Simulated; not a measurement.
**Magnetic state of NaFeO2 from several starts**

Aim: find out whether NaFeO2 carries moments, and which collinear order costs least.

Main program and level: unnamed code; PBEsol with U = 4.5 eV on Fe d; plane-wave spin-polarised DFT, collinear, default PAW files, self-consistent single point.

## Step 1: The structure

The structure is trigonal, space group R-3m (No. 166). The conventional cell has a = 3.018 Å, b = 3.018 Å, c = 16.011 Å, α = 90.00°, β = 90.00°, γ = 120.00°. Nearest to Na lie 6 O at 2.35 Å. Nearest to Fe lie 6 O at 2.06 Å. Nearest to O lie 3 Fe at 2.06 Å and 3 Na at 2.35 Å. Farther neighbours and most contacts between anions are not listed.

## Step 2: Start 1: ferro +

The first start has every moment pointing the same way.

File input.yaml:

```yaml
crystal:
  lattice:
    - [1.5090029946, 0.8712232851, 5.337054717]
    - [-1.5090029946, 0.8712232851, 5.337054717]
    - [0.0, -1.7424465702, 5.337054717]
  atoms:
    - { symbol: Na, position: [0.0, 0.0, 0.0] }
    - { symbol: Fe, position: [0.5, 0.5, 0.5], spin: 4.0 }
    - { symbol: O, position: [0.76513884, 0.76513884, 0.76513884] }
    - { symbol: O, position: [0.23486116, 0.23486116, 0.23486116] }
magnetization:
  spin_polarized: true
kpoints:
  mp_grid: { grid: [10, 10, 10] }
hamiltonian:
  xc: pbesol
  hubbard: { sites: [{ species: Fe, l: d, u_eff: 4.5 }] }
scf:
  occupations: { method: fermi_dirac, width: 0.05 }
  lower_state_search: "off"
checkpoint:
  write: ground.run
  compress: false
  write_wavefunctions: false
  write_every: 100000
```

Launch:

```
$ dft run input.yaml --threads 4 --pin off --max-ram 8192MiB --backend cpu --events-out ev --progress --plain --runs-dir out
```

Numbers of over 12 decimals in the logs are rounded to 6 here.

What it wrote:

```text
basis.fft_grid_basis auto: the FFT boxes are laid along the combinations [[1, 0, -1], [0, 1, -1], [0, 0, 1]] of the cell's own vectors, 3.018, 3.018 and 5.614 Å long. The dense box has 24×24×40 points. Along the cell's own vectors, as sized, it would have 40×40×40, 2.78 times as many. Of the 12 symmetry operations that the crystal satisfies within crystal.symmetry.tolerance (time reversal apart; of a slab, those that [...]
Na: projections on atomic orbitals take those of the free atom [He] 2s2 2p6 3s1, of charge +0.00 (hamiltonian.pseudopotentials.projection_atoms); the dataset's partial waves leave at most 1.8e-8 of an orbital's norm unspanned inside its sphere
Fe: projections on atomic orbitals take those of the free atom [Ne] 3s2 3p6 3d6 4s2, of charge +0.00 (hamiltonian.pseudopotentials.projection_atoms); the dataset's partial waves leave at most 1.1e-6 of an orbital's norm unspanned inside its sphere
O: projections on atomic orbitals take those of the free atom [He] 2s2 2p4, of charge +0.00 (hamiltonian.pseudopotentials.projection_atoms); the dataset's partial waves leave at most 1.9e-8 of an orbital's norm unspanned inside its sphere
Engine: dft, aarch64-unknown-linux-gnu
Pseudopotentials: kind: paw
Pseudopotential: Na, paw, valence charge 9, recommended cutoff 420 eV (normal), Na.paw
Pseudopotential: Fe, paw, valence charge 16, recommended cutoff 420 eV (normal), Fe.paw
Pseudopotential: O, paw, valence charge 6, recommended cutoff 420 eV (normal), O.paw
Functional definition: PBEsol
  exchange = pbesol_x
  correlation = pbesol_c
Crystal: 4 atoms, lattice volume = 42.099 Å³
Basis set: ecut = 420 eV, 809 PW (Γ), FFT grids on a1−a3, a2−a3, a3
Bands: 25, of which v1, the nominal top of the filled ones, is band 19 counted from 1 (18 counted from 0)
Symmetry: 12 space group operations
Space group: R-3m (ITA 166), of the structure as read, at distance tolerance 3.5e-5 Å
Magnetic group: BNS 166.97 (UNI 1327), of the structure as read, at distance tolerance 3.5e-5 Å
k-points: 116 of 1000
Non-local potential: Na, projectors of the file, l = 0: 3, l = 1: 2, l = 2: 1
Non-local potential: Fe, projectors of the file, l = 0: 3, l = 1: 2, l = 2: 3, l = 3: 1
Non-local potential: O, projectors of the file, l = 0: 2, l = 1: 2, l = 2: 1
PAW form: soft (Blöchl's): semilocal exchange-correlation on the pseudo side does not see the compensation charge
PAW frozen core: Na, regenerated for the run's functional, and the local potential with it (the file was generated under x = pbe(κ = 0.804, μ = 0.219515), c = pbe(β = 0.066725))
PAW frozen core: Fe, regenerated for the run's functional, and the local potential with it (the file was generated under x = pbe(κ = 0.804, μ = 0.219515), c = pbe(β = 0.066725))
PAW frozen core: O, regenerated for the run's functional, and the local potential with it (the file was generated under x = pbe(κ = 0.804, μ = 0.219515), c = pbe(β = 0.066725))
PAW one-centre angular grid: Na, 110 points (default); XC on 64 Gauss nodes
PAW one-centre angular grid: Fe, 590 points (default); XC on 64 Gauss nodes
PAW one-centre angular grid: O, 110 points (default); XC on 64 Gauss nodes
Initial density: superposition of atomic densities (chi_scale 0.1, normalization cell, long waves kept (reshape's long-wave potential 0.11 eV rms))
Starting moments: Σ|m| = 4 μB on 1 of 4 sites
Initial wavefunctions: pseudopotential atomic-orbital guess
Functional: x = pbesol(κ = 0.804, μ = 0.123457), c = pbesol(β = 0.046)
SCF iter   1: F=—  HF=-7045.537884 eV  |F-HF|=—  |Δ(HF+E_count)|=         —  Δρ=7.18e-2 (↑7.18e-2 ↓6.38e-2)  dr2=2.30e0  dr2_m=1.14e0  M=4.976 μB ∫|m|=4.976 μB  β_m=0.30  ethr=3.10e-3  ⟨swp⟩=5.4  Hψ=22037  notcnv=0
preconditioner: auto → Kerker (q_TF=auto, 2.670 Å⁻¹)  [metal: Δε(μ)=0.047 eV  Ē_g=17.167 eV  σ=0.050 eV  W_gap=0.23  n_scr=16 (ndim 8)  ℏωp=29.7 eV  f_vac=0.000  D(μ)=0.41/eV (n_scr^D=2)]
spin=Collinear: Kerker preconditioning applied to the charge; magnetization (m = ρ↑ − ρ↓) channel mixes plain (no charge-response kernel on spin).
SCF iter   2: F=—  HF=-7045.356728 eV  |F-HF|=—  |Δ(HF+E_count)|=   1.81e-1  Δρ=5.15e-2 (↑4.73e-2 ↓5.15e-2)  dr2=1.41e0  dr2_m=7.13e-1  M=5.000 μB ∫|m|=5.000 μB  β_m=0.30  ethr=3.10e-3  ⟨swp⟩=2.0  Hψ=9030  notcnv=0  defer=166
Mixer restart at iter 2: flushing history
preconditioner: auto → none  [insulator: Δε(μ)=0.793 eV  Ē_g=17.156 eV  σ=0.050 eV  W_gap=1.00  n_scr=16 (ndim 8)  ℏωp=29.7 eV  f_vac=0.000  D(μ)=0.00/eV (n_scr^D=0)  ε∞_Penn≈4.0]
spin-set hold released at iteration 2 (the charge has settled, or the pull on large starting moments outlasts its swing): the magnetisation degrees of freedom join the quasi-Newton model from the next iteration; the mixer history was flushed
SCF iter   3: F=—  HF=-7045.065405 eV  |F-HF|=—  |Δ(HF+E_count)|=   2.91e-1  Δρ=3.48e-2 (↑3.48e-2 ↓3.01e-2)  dr2=2.81e-1  dr2_m=3.17e-1  M=5.000 μB ∫|m|=5.000 μB  β_m=0.44  ethr=3.10e-3  ⟨swp⟩=2.6  Hψ=9557  notcnv=0  defer=166
SCF iter   4: F=—  HF=-7045.182084 eV  |F-HF|=—  |Δ(HF+E_count)|=   1.17e-1  Δρ=2.75e-2 (↑1.11e-2 ↓2.75e-2)  dr2=3.81e-1  dr2_m=8.29e-2  M=5.000 μB ∫|m|=5.000 μB  β_m=0.41  ethr=7.60e-4  ⟨swp⟩=2.6  Hψ=12732  notcnv=0  defer=161
SCF iter   5: F=—  HF=-7045.145370 eV  |F-HF|=—  |Δ(HF+E_count)|=   3.67e-2  Δρ=9.38e-3 (↑5.34e-3 ↓9.38e-3)  dr2=3.17e-2  dr2_m=1.24e-2  M=5.000 μB ∫|m|=5.000 μB  β_m=0.42  ethr=7.60e-4  ⟨swp⟩=2.8  Hψ=9600  notcnv=0  defer=246
SCF iter   6: F=—  HF=-7045.148924 eV  |F-HF|=—  |Δ(HF+E_count)|=   3.55e-3  Δρ=2.15e-3 (↑1.76e-3 ↓2.15e-3)  dr2=5.23e-4  dr2_m=1.31e-3  M=5.000 μB ∫|m|=5.000 μB  β_m=0.47  ethr=8.57e-5  ⟨swp⟩=2.0  Hψ=8845  notcnv=0  defer=325
SCF iter   7: F=—  HF=-7045.150117 eV  |F-HF|=—  |Δ(HF+E_count)|=   1.19e-3  Δρ=1.07e-3 (↑5.92e-4 ↓1.07e-3)  dr2=1.97e-4  dr2_m=2.45e-4  M=5.000 μB ∫|m|=5.000 μB  β_m=0.69  ethr=1.41e-6  ⟨swp⟩=2.1  Hψ=9189  notcnv=0  defer=325
SCF iter   8: F=—  HF=-7045.150278 eV  |F-HF|=—  |Δ(HF+E_count)|=   1.62e-4  Δρ=4.59e-4 (↑1.83e-4 ↓4.59e-4)  dr2=6.51e-5  dr2_m=2.89e-5  M=5.000 μB ∫|m|=5.001 μB  β_m=0.75  ethr=5.34e-7  ⟨swp⟩=2.0  Hψ=7701  notcnv=0  defer=325
SCF iter   9: F=—  HF=-7045.150284 eV  |F-HF|=—  |Δ(HF+E_count)|=   5.82e-6  Δρ=1.56e-4 (↑3.04e-5 ↓1.56e-4)  dr2=1.12e-5  dr2_m=2.72e-6  M=5.000 μB ∫|m|=5.001 μB  β_m=0.79  ethr=1.76e-7  ⟨swp⟩=2.3  Hψ=9408  notcnv=0  defer=325
SCF iter  10: F=—  HF=-7045.150283 eV  |F-HF|=—  |Δ(HF+E_count)|=   1.47e-6  Δρ=1.76e-5 (↑8.98e-6 ↓1.76e-5)  dr2=1.75e-7  dr2_m=4.77e-8  M=5.000 μB ∫|m|=5.001 μB  β_m=0.84  ethr=3.02e-8  ⟨swp⟩=2.0  Hψ=6847  notcnv=0  defer=325
SCF iter  11: F=-7045.150283 eV  HF=-7045.150283 eV  |F-HF|=1.89e-9  |Δ(HF+E_count)|=   2.87e-8  Δρ=2.45e-6 (↑1.70e-6 ↓2.45e-6)  dr2=3.88e-9  dr2_m=2.76e-10  M=5.000 μB ∫|m|=5.001 μB  ethr=2.70e-10  ⟨swp⟩=2.3  Hψ=11150  notcnv=0
SCF 1 converged in 11 iterations: F = -7045.150283 eV  dr2 = 3.88e-9
  greatest PAW one-centre occupation: 1.002 electrons in one spin orbital (limit 2), on the Fe atom at site 1 (counted from 0), in its partial waves of l = 1
SCF converged after 11 iterations
Magnetization: 5.0000 μB (21.0000 up, 16.0000 down)
Absolute magnetization: 5.0005 μB (∫|ρ↑−ρ↓|, with the PAW one-centre terms)
Spin contamination: 0.0033 ħ² per cell (⟨S²⟩ above its minimum at these occupations)
Per-site moments (μB) at R_I (Å): [(0.00834873, 0.969327), (3.955282, 0.848217), (0.315801, 0.848217), (0.315801, 0.848217)]
Free energy (F): -7045.150283 eV
Harris-Foulkes:  -7045.150283 eV  (|F-HF|=1.89e-9)
Internal energy: -7045.150283 eV  (E = F + TS)
E sigma→0 (E₀):  -7045.150283 eV
Entropy (-TS):   -0.000000 eV (-0.000 meV/atom)
Fermi energy:    9.688282 eV
--- Per-component energies (eV) ---
  E_band       = -537.205387
  E_kinetic    = 805.517970
  E_local      = -4481.679157  (includes V_loc(G=0)·N_el)
  E_nonlocal   = 439.556720
  E_hartree    = 1749.470502
  E_xc         = -298.837833
  E_vxc        = -384.945559  (∫ρ·V_xc dr)
  E_hubbard    = 1.462789  (on-site DFT+U / exact-exchange correction)
  E_vhub       = -10.170134  (the Hubbard potential's part of the band-sum identity)
  E_paw        = -1892.452717  (= ΣΔE_a)
  E_vpaw       = -404.433953  (= ΣTr[D̂ρ^β])
  E_aug_tail   = 0.005445  (compensation charges beyond the density's cutoff)
  E_ewald      = -3368.498473
  E_core_change = 0.304471  (= ΣΔE_core)
  E_smearing   = -0.000000  (= −TS)
  E_closure    = 0.000000  (closes the sum)
  Σ components = -7045.150283   (vs F -7045.150283, Δ=0.00e0)
Occupation matrices written to <dir>
```

Wall time 7.2 s (4 threads of Arm Neoverse N1, shared host); peak memory 0.49 GiB; 26 s of CPU time.

Site moment by atom:

```csv
atom,site moment (μB)
Na1,0.01
Fe2,3.96
O3,0.32
O4,0.32
```

The run ends ferromagnetic, with moments up to 3.96 μB.

## Step 3: Order 2, typed as antiferro q=(1/2,1/2,1/2) +−

Wavevectors q are in fractions of the reciprocal vectors of the first cell as typed.

Opposed moments come next; the k mesh has the same density, so that energies compare.

This order needs a doubled cell of 8 atoms.

input.yaml, the sections that differ from step 2:

```yaml
crystal:
  lattice:
    - [3.0180059892, 1.7424465702, 10.674109434]
    - [0.0, 1.7424465702, 10.674109434]
    - [1.5090029946, -0.8712232851, 10.674109434]
  atoms:
    - { symbol: Na, position: [0.0, 0.0, 0.0] }
    - { symbol: Na, position: [0.5, 0.0, 0.0] }
    - { symbol: Fe, position: [0.75, 0.5, 0.5], spin: 4.0 }
    - { symbol: Fe, position: [0.25, 0.5, 0.5], spin: -4.0 }
    - { symbol: O, position: [0.61743058, 0.76513884, 0.76513884] }
    - { symbol: O, position: [0.11743058, 0.76513884, 0.76513884] }
    - { symbol: O, position: [0.88256942, 0.23486116, 0.23486116] }
    - { symbol: O, position: [0.38256942, 0.23486116, 0.23486116] }
kpoints:
  mp_grid: { grid: [5, 10, 10] }
# magnetization, hamiltonian, scf, checkpoint: as in step 2
```

What it wrote:

```text
[...]
Crystal: 8 atoms, lattice volume = 84.198 Å³
Basis set: ecut = 420 eV, 1595 PW (Γ)
Bands: 50, of which v1, the nominal top of the filled ones, is band 37 counted from 1 (36 counted from 0)
Symmetry: 12 space group operations
[...]
k-points: 58 of 500
[...]
Starting moments: Σ|m| = 8 μB on 2 of 8 sites
Starting magnetic order: antiferromagnet; a translation exchanges its spin sublattices: spin-degenerate at every k-point
[...]
SCF iter   1: F=—  HF=-14091.096858 eV  |F-HF|=—  |Δ(HF+E_count)|=         —  Δρ=6.76e-2 (↑6.76e-2 ↓6.76e-2)  dr2=4.65e0  dr2_m=2.22e0  M=0.000 μB ∫|m|=9.869 μB  β_m=0.30  ethr=3.10e-3  ⟨swp⟩=5.7  Hψ=9958  notcnv=0  defer=29
[...]
spin=Collinear: Resta preconditioning applied to the charge; magnetization (m = ρ↑ − ρ↓) channel mixes plain (no charge-response kernel on spin).
SCF iter   2: F=—  HF=-14090.492935 eV  |F-HF|=—  |Δ(HF+E_count)|=   6.04e-1  Δρ=4.84e-2 (↑4.84e-2 ↓4.84e-2)  dr2=2.27e0  dr2_m=1.40e0  M=0.000 μB ∫|m|=9.945 μB  β_m=0.30  ethr=3.10e-3  ⟨swp⟩=2.9  Hψ=5634  notcnv=0  defer=248
[...]
SCF iter  11: F=-14090.304751 eV  HF=-14090.304751 eV  |F-HF|=2.50e-8  |Δ(HF+E_count)|=   1.03e-7  Δρ=3.71e-6 (↑3.71e-6 ↓3.71e-6)  dr2=3.79e-8  dr2_m=6.82e-10  M=0.000 μB ∫|m|=9.973 μB  ethr=1.35e-10  ⟨swp⟩=2.4  Hψ=5300  notcnv=0
SCF 1 converged in 11 iterations: F = -14090.304751 eV  dr2 = 3.79e-8
[...]
SCF converged after 11 iterations
Magnetization: 0.0000 μB (37.0000 up, 37.0000 down)
Absolute magnetization: 9.9738 μB (∫|ρ↑−ρ↓|, with the PAW one-centre terms)
[...]
Per-site moments (μB) at R_I (Å): [(-7.419153240618288e-17, 0.969327), (7.405194413408116e-17, 0.969327), (3.954325, 0.848217), (-3.954325, 0.848217), (-0.312981, 0.848217), (0.312981, 0.848217), (-0.312981, 0.848217), (0.312981, 0.848217)]
Free energy (F): -14090.304751 eV
[...]
Internal energy: -14090.304751 eV  (E = F + TS)
E sigma→0 (E₀):  -14090.304751 eV
Entropy (-TS):   -0.000000 eV (-0.000 meV/atom)
Fermi energy:    9.691857 eV
[...]
Occupation matrices written to <dir>
```

Wall time 9.9 s (4 threads); peak memory 0.98 GiB; 37 s of CPU time.

Site moment by atom:

| atom | site moment (μB) |
| --- | --- |
| Na1 | 0.00 |
| Na2 | 0.00 |
| Fe3 | 3.95 |
| Fe4 | -3.95 |
| O5 | -0.31 |
| O6 | 0.31 |
| O7 | -0.31 |
| O8 | 0.31 |

The run ends antiferromagnetic, with moments up to 3.95 μB, 0.523 meV an atom below the first run in free energy.

(Part 1 of 2 ends here.)

[Logs and program files are shortened in this print: banners, set-up blocks, solver, clock and traceback lines can be left out without a mark of their own.]

[Logs are printed without paths, hosts, clocks, repeated set-up lines and the standing remarks that a program may print on its own settings, such as how far it seeks lower states.]

[Hosts, paths, dates, database ids (printed as entryN), source tags and the programs' standing remarks are cut or masked in the printed files.]

[Where a cell is said to come from a database of computed structures, the database is the Materials Project.]
